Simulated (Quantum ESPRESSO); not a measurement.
**CsBr (Pm-3m): potentials for phonons**

Wanted: the same phonon run on CsBr (Pm-3m) at several levels.

Calculated with Quantum ESPRESSO 7.5; DFT LDA, scalar-relativistic, plane waves, PseudoDojo norm-conserving pseudopotentials.

This is a report of a sequence of runs, with most program output left out.

The database entry behind the starting cell differs from later determinations by our own check (0.1 to 0.3 % short, probably kX units), so it need not match the best structure at ambient conditions.

## Step 1: The structure

Symmetry: Pm-3m, No. 221, cubic system. Conventional cell: a = 4.286 Å, b = 4.286 Å, c = 4.286 Å, α = 90.00°, β = 90.00°, γ = 90.00°. Cs has 8 Br at 3.71 Å nearest. Nearest to Br lie 8 Cs at 3.71 Å. Farther neighbours and most contacts between anions are not listed.

## Step 2: A probe with smearing

A cheap run with smearing and empty bands tells whether the crystal has a gap, which decides between fixed occupations and smearing later on.

Input file probe.in:

```
&control
   calculation = 'scf'
   prefix = 'x'
   outdir = './tmp'
   pseudo_dir = './pseudo'
   tprnfor = .true.
   tstress = .true.
   verbosity = 'high'
/
&system
   ibrav = 1
   celldm(1) = 8.09936617
   nat = 2
   ntyp = 2
   ecutwfc = 36.0
   occupations = 'smearing'
   smearing = 'gaussian'
   degauss = 0.01
/
&electrons
   conv_thr = 1.0d-07
   mixing_beta = 0.7
   electron_maxstep = 100
/
ATOMIC_SPECIES
 Cs    132.9055  Cs.upf
 Br     79.9040  Br.upf
ATOMIC_POSITIONS crystal
 Cs     0.000000000   0.000000000   0.000000000
 Br     0.500000000   0.500000000   0.500000000
K_POINTS automatic
 4 4 4 0 0 0
```

On the command line:

```bash
OMP_NUM_THREADS=1 mpirun -n 4 pw.x -nk 4 -in probe.in > probe.out
```

Run time: 1.7 s. Hardware: 4 MPI ranks of Arm Neoverse V2, shared host.

This step gave:

* volume per atom: 39.37 Å³
* pressure: -1.917 GPa
* gap on the k-mesh: 4.130 eV

A gap of 4.1 eV opens on this mesh, so the crystal is taken as an insulator; the start stands at -1.9 GPa.

## Step 3: Relaxation

Frequencies change by per cents with a per cent of volume, so the structure is first brought to rest at this level of theory.

Input file relax.in:

```
&control
   calculation = 'vc-relax'
   prefix = 'x'
   outdir = './tmp'
   pseudo_dir = './pseudo'
   tprnfor = .true.
   tstress = .true.
   forc_conv_thr = 2.0d-05
   etot_conv_thr = 1.0d-07
   nstep = 40
/
&system
   ibrav = 1
   celldm(1) = 8.09936617
   nat = 2
   ntyp = 2
   ecutwfc = 36.0
   occupations = 'fixed'
   nbnd = 10
/
&electrons
   conv_thr = 1.0d-11
   mixing_beta = 0.7
   electron_maxstep = 100
/
&ions
/
&cell
   press_conv_thr = 0.2
/
ATOMIC_SPECIES
 Cs    132.9055  Cs.upf
 Br     79.9040  Br.upf
ATOMIC_POSITIONS crystal
 Cs     0.000000000   0.000000000   0.000000000
 Br     0.500000000   0.500000000   0.500000000
K_POINTS automatic
 6 6 6 0 0 0
```

On the command line:

```bash
OMP_NUM_THREADS=1 mpirun -n 4 pw.x -nk 4 -in relax.in > relax.out
```

The job ended after 10 s (4 MPI ranks).

The steps of the relaxation:

```
step  energy less that of the first step (eV)  largest force (eV/Å)  pressure (GPa)  volume (Å³)
   1                                   0.0000                0.0000           -1.93        78.73
   2                                  -0.0090                0.0000           -1.79        77.96
   3                                  -0.0211                0.0000           -1.58        76.82
   4                                  -0.0360                0.0000           -1.24        75.12
   5                                  -0.0508                0.0000           -0.63        72.62
   6                                  -0.0551                0.0000            0.09        70.19
   7                                  -0.0551                0.0000           -0.01        70.48
   8                                  -0.0551                0.0000            0.00        70.46
   9                                  -0.0455                0.0000           -0.15        70.46
```

```
conventional cell, symmetrised  before  after   change
                         a (Å)   4.286  4.130   -3.6 %
                         b (Å)   4.286  4.130   -3.6 %
                         c (Å)   4.286  4.130   -3.6 %
              volume (Å³/atom)   39.37  35.23  -10.5 %
```

The relaxed structure:

```
CELL_PARAMETERS angstrom
4.13038 0.00000 0.00000
0.00000 4.13038 0.00000
0.00000 0.00000 4.13038
ATOMIC_POSITIONS crystal
Cs 0.00000 0.00000 0.00000
Br 0.50000 0.50000 0.50000
```

The last row of the table of steps is pw.x's closing run on a basis chosen anew for the final cell, so its energy can jump.

This step gave:

```yaml
volume_per_atom: 35.23 Å³
pressure: -0.147 GPa
gap_on_the_k_mesh: 4.519 eV
```

The volume changes by -10.5 % from the cell with which this run began.

## Step 4: Relaxation

A variable-cell run keeps the plane waves of its start, so its end shows a stress on a fresh basis; a second run from that cell removes it.

Changes to relax.in since step 3:

```diff
@@ -13,3 +13,3 @@
    ibrav = 1
-   celldm(1) = 8.09936617
+   celldm(1) = 7.8052882
    nat = 2
```

It took 8.2 s on 4 MPI ranks; 32 s of CPU time.

Step by step:

```
step  energy less that of the first step (eV)  largest force (eV/Å)  pressure (GPa)  volume (Å³)
   1                                   0.0000                0.0000           -0.15        70.46
   2                                   0.0000                0.0000           -0.13        70.41
   3                                  -0.0001                0.0000           -0.10        70.33
   4                                  -0.0002                0.0000           -0.06        70.21
   5                                  -0.0002                0.0000            0.00        70.04
   6                                  -0.0002                0.0000            0.00        70.03
   7                                   0.0006                0.0000           -0.01        70.03
```

```
conventional cell, symmetrised  before  after  change
                         a (Å)   4.130  4.122  -0.2 %
                         b (Å)   4.130  4.122  -0.2 %
                         c (Å)   4.130  4.122  -0.2 %
              volume (Å³/atom)   35.23  35.01  -0.6 %
```

The relaxed structure:

```cif
data_structure
_symmetry_space_group_name_H-M 'P 1'
_symmetry_Int_Tables_number 1
_cell_length_a 4.1218
_cell_length_b 4.1218
_cell_length_c 4.1218
_cell_angle_alpha 90.000
_cell_angle_beta 90.000
_cell_angle_gamma 90.000
_cell_volume 70.03
loop_
_atom_site_label
_atom_site_type_symbol
_atom_site_fract_x
_atom_site_fract_y
_atom_site_fract_z
_atom_site_occupancy
Cs1 Cs 0.00000 0.00000 0.00000 1
Br2 Br 0.50000 0.50000 0.50000 1
```

Read from the output:

```
volume per atom   : 35.01 Å³
pressure          : -0.01200 GPa
gap on the k-mesh : 4.507 eV
```

The volume changes by -0.6 % from the cell with which this run began.

## Step 5: Ground state

Perturbation theory inherits every error of the wavefunctions, so the threshold is set near the limit of the arithmetic. With a gap, occupations are fixed, which also allows the response to an electric field.

Input file scf.in:

```
&control
   calculation = 'scf'
   prefix = 'x'
   outdir = './tmp'
   pseudo_dir = './pseudo'
   tprnfor = .true.
   tstress = .true.
/
&system
   ibrav = 1
   celldm(1) = 7.789151
   nat = 2
   ntyp = 2
   ecutwfc = 36.0
   occupations = 'fixed'
   nbnd = 10
/
&electrons
   conv_thr = 1.0d-12
   mixing_beta = 0.7
   electron_maxstep = 100
/
ATOMIC_SPECIES
 Cs    132.9055  Cs.upf
 Br     79.9040  Br.upf
ATOMIC_POSITIONS crystal
 Cs     0.000000000   0.000000000   0.000000000
 Br     0.500000000   0.500000000   0.500000000
K_POINTS automatic
 6 6 6 0 0 0
```

On the command line:

```bash
OMP_NUM_THREADS=1 mpirun -n 4 pw.x -nk 4 -in scf.in > scf.out
```

The job ended after 2.2 s (4 MPI ranks; 8.3 s of CPU time).

The cell stands at -0.012 GPa, close enough for phonons.

## Step 6: Linear response at Γ

At q = 0 one unit cell holds all displacements; symmetry groups them into irreducible representations that are solved one by one. The response to a field gives ε∞ and the Born charges, which polar modes need.

Input file ph.in:

```
phonons
&inputph
   prefix = 'x'
   outdir = './tmp'
   fildyn = 'g.dyn'
   tr2_ph = 1.0d-18
   epsil = .true.
/
0.000000000000 0.000000000000 0.000000000000
```

On the command line:

```bash
OMP_NUM_THREADS=1 mpirun -n 4 ph.x -nk 4 -in ph.in > ph.out
```

Run time: 21 s. Hardware: 4 MPI ranks; 83 s of CPU time.

This step gave:

| Item | Value |
| --- | --- |
| miss of the charge sum rule | 0.005960 e |
| largest acoustic frequency at the zone centre before the sum rule | 0.44 cm⁻¹ |
| highest optical zone-centre mode (no LO-TO term) | 83.81 cm⁻¹ |
| lowest optical zone-centre mode | 83.81 cm⁻¹ |
| mean high-frequency dielectric constant | 3.420 |
| largest Born charge in size (third of the trace) | 1.337 e |

Born charge (rows field, columns displacement), before the sum rule (e), principal values of the symmetric part by kind of site:

```
atom  atoms with these values    low  middle   high   mean
 Cs1                        1   1.33    1.33   1.33   1.33
 Br2                        1  -1.34   -1.34  -1.34  -1.34
```

In full for Br2:

```
-1.34  0.00  0.00
 0.00 -1.34  0.00
 0.00  0.00 -1.34
```

High-frequency dielectric tensor:

```
3.42 0.00 0.00
0.00 3.42 0.00
0.00 0.00 3.42
```

The acoustic modes at Γ come out as far as 0.4 cm⁻¹ from zero, where they should vanish, a small numerical error; the Born charges miss their sum rule by 0.0060 e, which is good.

## Step 7: Zone-centre analysis

A rigid shift of the crystal must cost nothing, but grids and finite bases break this; the acoustic sum rule is imposed before the matrix is diagonalised again. With Born charges the intensities follow, and the static dielectric tensor.

Input file dynmat.in:

```
&input
   fildyn = 'g.dyn'
   asr = 'simple'
   fileig = 'dynmat.eig'
   lperm = .true.
/
```

On the command line:

```bash
dynmat.x -in dynmat.in > dynmat.out
```

The job ended after 0.47 s (1 thread).

This step gave:

```yaml
mean_static_dielectric_constant: 6.988
```

Unit eigenvectors of the mass-weighted matrix after the sum rule; no LO-TO term. Modes at Γ, with each element's share of the kinetic energy:

```
mode  frequency (cm⁻¹)  symmetry  Cs %  Br %
   1               0.0  acoustic    62    38
   2               0.0  acoustic    62    38
   3               0.0  acoustic    62    38
   4              83.8       T1u    38    62
   5              83.8       T1u    38    62
   6              83.8       T1u    38    62
```

Displacements in mode 5 (83.8 cm⁻¹), the largest set to 1:
```
Cs1  0.00  0.00 -0.60
Br2  0.00  0.00  1.00
```

Degenerate modes summed, no LO-TO term. Infrared lines, with heights relative to the strongest:

```
position (cm⁻¹)  lines merged  label  IR intensity, relative
             84             3    T1u                     100
```

Static dielectric tensor (ions relaxed, fixed cell):

```
6.99 0.00 0.00
0.00 6.99 0.00
0.00 0.00 6.99
```

The rule moves no optical mode by more than 0.1 cm⁻¹.

## Step 8: Modes along a direction of q (1 0 0)

A longitudinal polar mode sets up a macroscopic field that stiffens it; the term hangs on the direction from which q goes to zero.

Input file dynmat.in:

```
&input
   fildyn = 'g.dyn'
   asr = 'simple'
   fileig = 'dynmat.eig'
   q(1) = 1.0
   q(2) = 0.0
   q(3) = 0.0
/
```

On the command line:

```bash
dynmat.x -in dynmat.in > dynmat.out
```

It took 0.47 s on 1 thread.

Numbers from this step:

```
highest mode moved by the LO-TO term : 119.8 cm⁻¹
```

Zone-centre frequencies as printed; negative means imaginary. Modes:

```
mode  frequency (cm⁻¹)
   1                 0
   2                 0
   3                 0
   4             83.81
   5             83.81
   6             119.8
```

The field moves one mode, from 84 to 120 cm⁻¹; the others stay.

## Step 9: Relaxing the cell and atoms, LDA, GBRV ultrasoft

The potential files change with the level, under the same file names as before.

This step: DFT LDA, scalar-relativistic, plane waves, GBRV ultrasoft pseudopotentials (Quantum ESPRESSO 7.5).

Changes to relax.in since step 4:

```diff
@@ -13,6 +13,7 @@
    ibrav = 1
-   celldm(1) = 7.8052882
+   celldm(1) = 7.789151
    nat = 2
    ntyp = 2
-   ecutwfc = 36.0
+   ecutwfc = 40.0
+   ecutrho = 240.0
    occupations = 'fixed'
```

On the command line:

```bash
OMP_NUM_THREADS=1 mpirun -n 4 pw.x -nk 4 -in relax.in > relax.out
```

It took 13 s on 4 MPI ranks; 54 s of CPU time.

The steps of the relaxation:

```
step  energy less that of the first step (eV)  largest force (eV/Å)  pressure (GPa)  volume (Å³)
   1                                   0.0000                0.0000            0.17        70.03
   2                                  -0.0001                0.0000            0.15        70.09
   3                                  -0.0001                0.0000            0.13        70.16
   4                                  -0.0002                0.0000            0.10        70.26
   5                                  -0.0003                0.0000            0.05        70.41
   6                                  -0.0003                0.0000            0.00        70.59
   7                                  -0.0003                0.0000            0.00        70.59
   8                                  -0.0003                0.0000            0.00        70.59
```

```
conventional cell, symmetrised  before  after  change
                         a (Å)   4.122  4.133  +0.3 %
                         b (Å)   4.122  4.133  +0.3 %
                         c (Å)   4.122  4.133  +0.3 %
              volume (Å³/atom)   35.01  35.29  +0.8 %
```

The relaxed structure:

```xyz
2
Lattice="4.1328 0.0000 0.0000 0.0000 4.1328 0.0000 0.0000 0.0000 4.1328" Properties=species:S:1:pos:R:3 pbc="T T T"
Cs    0.0000    0.0000    0.0000
Br    2.0664    2.0664    2.0664
```

This step gave:

```
volume per atom   : 35.29 Å³
pressure          : 0 GPa
gap on the k-mesh : 4.521 eV
```

The volume changes by +0.8 % from the cell with which this run began.

## Step 10: Ground state, LDA, GBRV ultrasoft

Changes to scf.in since step 5:

```diff
@@ -10,6 +10,7 @@
    ibrav = 1
-   celldm(1) = 7.789151
+   celldm(1) = 7.80978996
    nat = 2
    ntyp = 2
-   ecutwfc = 36.0
+   ecutwfc = 40.0
+   ecutrho = 240.0
    occupations = 'fixed'
```

On the command line:

```bash
OMP_NUM_THREADS=1 mpirun -n 4 pw.x -nk 4 -in scf.in > scf.out
```

Run time: 3.3 s. Hardware: 4 MPI ranks.

## Step 11: Linear response at Γ, LDA, GBRV ultrasoft

It starts from a fresh copy of the ground state of step 10.

ph.in is that of step 6.

On the command line:

```bash
OMP_NUM_THREADS=1 mpirun -n 4 ph.x -nk 4 -in ph.in > ph.out
```

Elapsed: 40 s, on 4 MPI ranks; 2.6 min of CPU time.

Read from the output:

- miss of the charge sum rule: 0.004660 e
- largest acoustic frequency at the zone centre before the sum rule: -5.93 cm⁻¹
- highest optical zone-centre mode (no LO-TO term): 81.99 cm⁻¹
- lowest optical zone-centre mode: 81.99 cm⁻¹
- mean high-frequency dielectric constant: 3.396
- largest Born charge in size (third of the trace): 1.334 e

Born charge (rows field, columns displacement), before the sum rule (e), principal values of the symmetric part by kind of site:

```
atom  atoms with these values    low  middle   high   mean
 Cs1                        1   1.33    1.33   1.33   1.33
 Br2                        1  -1.33   -1.33  -1.33  -1.33
```

In full for Br2:

```
-1.33  0.00  0.00
 0.00 -1.33  0.00
 0.00  0.00 -1.33
```

The acoustic modes at Γ come out as far as 5.9 cm⁻¹ from zero, where they should vanish, a small numerical error; the Born charges miss their sum rule by 0.0047 e, which is good.

## Step 12: Zone-centre analysis, LDA, GBRV ultrasoft

Input file dynmat.in:

```
&input
   fildyn = 'g.dyn'
   asr = 'simple'
   fileig = 'dynmat.eig'
   lperm = .true.
/
```

On the command line:

```bash
dynmat.x -in dynmat.in > dynmat.out
```

It took 0.47 s on 1 thread.

Numbers from this step:

| Item | Value |
| --- | --- |
| highest optical zone-centre mode (no LO-TO term) | 82.24 cm⁻¹ |
| lowest optical zone-centre mode | 82.24 cm⁻¹ |
| mean static dielectric constant | 7.058 |

Unit eigenvectors of the mass-weighted matrix after the sum rule; no LO-TO term. Modes at Γ, with each element's share of the kinetic energy:

```
mode  frequency (cm⁻¹)  symmetry  Cs %  Br %
   1               0.0  acoustic    62    38
   2               0.0  acoustic    62    38
   3               0.0  acoustic    62    38
   4              82.2       T1u    38    62
   5              82.2       T1u    38    62
   6              82.2       T1u    38    62
```

With LDA and GBRV ultrasoft the highest optical mode lies at 82 cm⁻¹, -1.9 % from the first level, in a cell 0.8 % larger.

## Step 13: The LO-TO splitting (0 0 1)

Input file dynmat.in:

```
&input
   fildyn = 'g.dyn'
   asr = 'simple'
   fileig = 'dynmat.eig'
   q(1) = 0.0
   q(2) = 0.0
   q(3) = 1.0
/
```

On the command line:

```bash
dynmat.x -in dynmat.in > dynmat.out
```

Wall time 0.47 s (1 thread).

This step gave:

```yaml
highest_mode_moved_by_the_lo_to_term: 118.6 cm⁻¹
```

Zone-centre frequencies as printed; negative means imaginary. Modes:

```
mode  frequency (cm⁻¹)
   1                 0
   2                 0
   3                 0
   4             82.24
   5             82.24
   6             118.6
```

The field moves one mode, from 82 to 119 cm⁻¹; the others stay.

## Step 14: The ladder

Simple sum rule. Levels:

```
functional                  potentials  ecutwfc (Ry)  k mesh  volume (Å³/atom)  pressure (GPa)  gap (eV)  optical mode 1 (cm⁻¹)  optical mode 2 (cm⁻¹)  optical mode 3 (cm⁻¹)  mean ε∞  CPU time (s)
       LDA  PseudoDojo norm-conserving            36   6x6x6             35.01           -0.01     4.507                  83.81                  83.81                  83.81     3.42          91.8
       LDA              GBRV ultrasoft            40   6x6x6             35.29               0     4.521                  82.24                  82.24                  82.24    3.396         171.5
```

## Step 15: What came out

```yaml
space_group_after_relaxation: Pm-3m
volume_per_atom: 35.0 Å³
gap_on_the_k_mesh: 4.51 eV
highest_optical_zone_centre_mode_no_lo_to_term: 83.8 cm⁻¹
highest_mode_moved_by_the_lo_to_term: 119.8 cm⁻¹
mean_high_frequency_dielectric_constant: 3.42
largest_born_charge_in_size_third_of_the_trace: 1.34 e
mean_static_dielectric_constant: 6.99
imaginary_optical_modes_at_the_zone_centre_first_level_no_q_mesh_in_this_session: none
highest_listed_optical_mode_lda_with_pseudodojo_nc: 83.81 cm⁻¹
highest_listed_optical_mode_lda_with_gbrv_ultrasoft: 82.24 cm⁻¹
```

What this shows: Counted from their means, the levels span 0.8 % in volume and 1.9 % in the highest listed mode, with one functional throughout. Left out of this account: PBE with PseudoDojo NC, since it is gradient-corrected and no frozen-mode check or second program bears its response out. What is said of the levels holds for those shown. At the LDA level the optical modes of CsBr (Pm-3m) at the zone centre (no LO-TO term) lie at 84 cm⁻¹. Along the directions run, the highest mode that the macroscopic field moves lies at 120 cm⁻¹. Lattice motion raises the mean dielectric constant from 3.420 to 6.988. The Born charge of Br is -1.337 e against a formal charge of -1, somewhat above it. The Lyddane-Sachs-Teller relation holds: (ωLO/ωTO)² is 2.04 and ε₀/ε∞ is 2.04. These are harmonic frequencies at zero temperature: anharmonic shifts and linewidths and thermal expansion are left out. Spin-orbit coupling is left out, which can matter for the heavy elements here. The relaxation ran at 36 Ry, under the 48 Ry recommended for these files; the stress of so short a basis can leave the cell about one per cent too small. The LDA runs differ in the fit of the correlation energy, Perdew-Zunger in some and Perdew-Wang in others.

[Host names and launcher messages were left out of these logs when they were recorded.]

[Logs are printed without paths, hosts, clocks, repeated set-up lines and the standing remarks that a program may print on its own settings, such as how far it seeks lower states.]

[Hosts, paths, dates, database ids (printed as entryN), source tags and the programs' standing remarks are cut or masked in the printed files.]
